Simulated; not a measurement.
# YCoC: which magnetic order is lowest, part 2 of 2

Wanted: the moments of YCoC and the energy of each order that was tried.

Plane-wave spin-polarised DFT; first run at PBEsol; each input names its own settings.

So far. Step 3 (Start 2: antiferro q=(1/2,1/2,1/2) +−): The run ends antiferromagnetic, with moments up to 0.476 μB, 0.839 meV an atom below the first run in free energy. Step 4 (Order 3, typed as antiferro q=(0,0,1/2) +−): The run ends antiferromagnetic, with moments up to 0.359 μB, 0.348 meV an atom below the first run in free energy.

### Step 5. Start 4: antiferro q=(1/2,1/2,0) +−

Level of this step: PBEsol; plane-wave spin-polarised DFT, collinear, PAW, self-consistent single point; PAW set soft_1.

This order needs a doubled cell of 6 atoms.

This run holds the same structure in another cell (a 3.568 → 7.136 Å, b 3.568 → 5.046 Å, c 7.238 → 3.619 Å, γ 90.0 → 45.0°).

Contents of input.yaml:

```yaml
crystal:
  lattice:
    - [7.135866, 0.0, 0.0]
    - [3.567933, 3.567933, 0.0]
    - [0.0, 0.0, 3.619114]
  atoms:
    - { symbol: "Y", position: [0.0, 0.0, 0.0] }
    - { symbol: "Y", position: [0.5, 0.0, 0.0] }
    - { symbol: Co, position: [0.0, 0.5, 0.5], spin: 2.0 }
    - { symbol: Co, position: [0.5, 0.5, 0.5], spin: -2.0 }
    - { symbol: C, position: [0.0, 0.5, 0.0] }
    - { symbol: C, position: [0.5, 0.5, 0.0] }
magnetization:
  spin_polarized: true
kpoints:
  mp_grid: { grid: [6, 12, 12] }
hamiltonian:
  xc: pbesol
  pseudopotentials: { kind: paw, paw: { folder: soft_1 }, xc_functional: pbe }
scf:
  occupations: { method: fermi_dirac, width: 0.1 }
  lower_state_search: "off"
checkpoint:
  write: ground.run
  compress: false
  write_wavefunctions: false
  write_every: 100000
```

The run is started by

```
dft run input.yaml --threads 4 --pin off --max-ram 8192MiB --backend cpu --events-out ev --progress --plain --runs-dir out
```

Numbers of over 12 decimals in the logs are rounded to 6 here.

Output:

```text
[...]
Crystal: 6 atoms, lattice volume = 92.144 Å³
Basis set: ecut = 420 eV, 1793 PW (Γ)
Bands: 41, of which v1, the nominal top of the filled ones, is band 32 counted from 1 (31 counted from 0)
Symmetry: 16 space group operations
[...]
k-points: 112 of 864
[...]
Starting moments: Σ|m| = 4 μB on 2 of 6 sites
[...]
Per-site moments (μB) at R_I (Å): [(7.170701174555326e-18, 1.040700), (-7.170701174555326e-18, 1.040700), (3.2056233830730325e-6, 0.7464422625), (-3.2056233830730325e-6, 0.7464422625), (-7.502739477818203e-8, 0.7464422625), (7.502739477818203e-8, 0.7464422625)]
Free energy (F): -18271.342539 eV
[...]
Internal energy: -18271.207606 eV  (E = F + TS)
E sigma→0 (E₀):  -18271.275073 eV
Entropy (-TS):   -0.134933 eV (-22.489 meV/atom)
Fermi energy:    12.055084 eV
[...]
[key lines of the parts left out:]
SCF converged after 21 iterations
Magnetization: 0.0000 μB (32.0000 up, 32.0000 down)
```

It took 4.7 s on 4 threads of AMD EPYC 9R45, shared host; peak memory 0.79 GiB; 18 s of CPU time.

The run ends non-magnetic by the rule used here (no moment over 0.15 μB; the largest is 0.000).

### Step 6. Start 5: antiferro q=(0,1/2,0) +−

This order needs a doubled cell of 6 atoms.

This run holds the same structure in another cell (a 7.136 → 3.568 Å, b 5.046 → 7.136 Å, γ 45.0 → 90.0°).

input.yaml, the sections that differ from step 5:

```yaml
crystal:
  lattice:
    - [3.567933, 0.0, 0.0]
    - [0.0, 7.135866, 0.0]
    - [0.0, 0.0, 3.619114]
  atoms:
    - { symbol: "Y", position: [0.0, 0.0, 0.0] }
    - { symbol: "Y", position: [0.0, 0.5, 0.0] }
    - { symbol: Co, position: [0.5, 0.25, 0.5], spin: 2.0 }
    - { symbol: Co, position: [0.5, 0.75, 0.5], spin: -2.0 }
    - { symbol: C, position: [0.5, 0.25, 0.0] }
    - { symbol: C, position: [0.5, 0.75, 0.0] }
kpoints:
  mp_grid: { grid: [12, 6, 12] }
# magnetization, hamiltonian, scf, checkpoint: as in step 5
```

Output:

```text
[...]
Crystal: 6 atoms, lattice volume = 92.144 Å³
Basis set: ecut = 420 eV, 1785 PW (Γ)
Bands: 41, of which v1, the nominal top of the filled ones, is band 32 counted from 1 (31 counted from 0)
Symmetry: 8 space group operations
[...]
k-points: 196 of 864
[...]
Starting moments: Σ|m| = 4 μB on 2 of 6 sites
[...]
Per-site moments (μB) at R_I (Å): [(-2.8381013138118647e-18, 1.040700), (2.838098548461013e-18, 1.040700), (-9.138461329083209e-7, 0.7464422625), (9.138461329083209e-7, 0.7464422625), (-5.037658165576464e-8, 0.7464422625), (5.037658165576464e-8, 0.7464422625)]
Free energy (F): -18271.342533 eV
[...]
Internal energy: -18271.207600 eV  (E = F + TS)
E sigma→0 (E₀):  -18271.275066 eV
Entropy (-TS):   -0.134933 eV (-22.489 meV/atom)
Fermi energy:    12.055082 eV
[...]
[key lines of the parts left out:]
SCF converged after 24 iterations
Magnetization: 0.0000 μB (32.0000 up, 32.0000 down)
```

The job ended after 8.7 s (4 threads; peak memory 1.1 GiB).

The run ends non-magnetic by the rule used here (no moment over 0.15 μB; the largest is 0.000).

### Step 7. The states side by side

Lowest of the starts tried; no proof of the ground state; «order kept» is no where a typed moment turned over or fell under 0.15 μB. Ranking, by row:

```
                 typed order        final state  order kept  energy over the lowest (meV an atom)  energy (meV a magnetic atom)  largest moment (μB)  net moment (μB a cell)  atoms
antiferro q=(1/2,1/2,1/2) +-  antiferromagnetic         yes                                     0                             0                0.476                       0      6
    antiferro q=(0,0,1/2) +-  antiferromagnetic         yes                                 0.492                         1.476                0.359                       0      6
  antiferro q=(1/2,1/2,0) +-       non-magnetic          no                                 0.838                         2.515                    0                       0      6
    antiferro q=(0,1/2,0) +-       non-magnetic          no                                 0.839                         2.518                    0                       0      6
                     ferro +       non-magnetic          no                                 0.839                         2.518                    0                       0      3
```

### Step 8. Summary of results

```
lowest state found                : antiferromagnetic (typed antiferro q=(1/2,1/2,1/2) +−)
largest site moment in that state : 0.476 μB
net moment a cell in that state   : 0 μB
next state                        : antiferromagnetic, 1.48 meV a magnetic atom higher
```

Of the runs that finished, the antiferromagnetic state from the start «antiferro q=(1/2,1/2,1/2) +−» lies lowest, with moments up to 0.476 μB, 1.5 meV a magnetic atom below the next, another antiferromagnetic state. The two lowest states lie so close that the mesh, the functional or spin–orbit coupling could swap them. 3 of 5 starts lost or turned typed moments, so their energies belong to the state reached, not the one typed. These are free energies at a smearing of 0.1 eV; extrapolated to zero width the step to the next state is 5.32 meV a magnetic atom.

What this leaves open: Only free energies at a smearing of 0.1 eV are compared; with states at the Fermi level the differences shift at zero width. Only 3 distinct collinear end states were compared; further patterns, canted and longer-period orders are not in the ranking. The cell is a computed entry of a database, at its computed volume; whether it is the phase that this substance takes at low temperature was not checked, so the results belong to this structure alone. The program's own search for lower states was off in the run that this rests on.

[Logs and program files are shortened in this print: banners, set-up blocks, solver, clock and traceback lines can be left out without a mark of their own.]

[Logs are printed without paths, hosts, clocks, repeated set-up lines and the standing remarks that a program may print on its own settings, such as how far it seeks lower states.]

[Hosts, paths, dates, database ids (printed as entryN), source tags and the programs' standing remarks are cut or masked in the printed files.]

[Where a cell is said to come from a database of computed structures, the database is the Materials Project.]
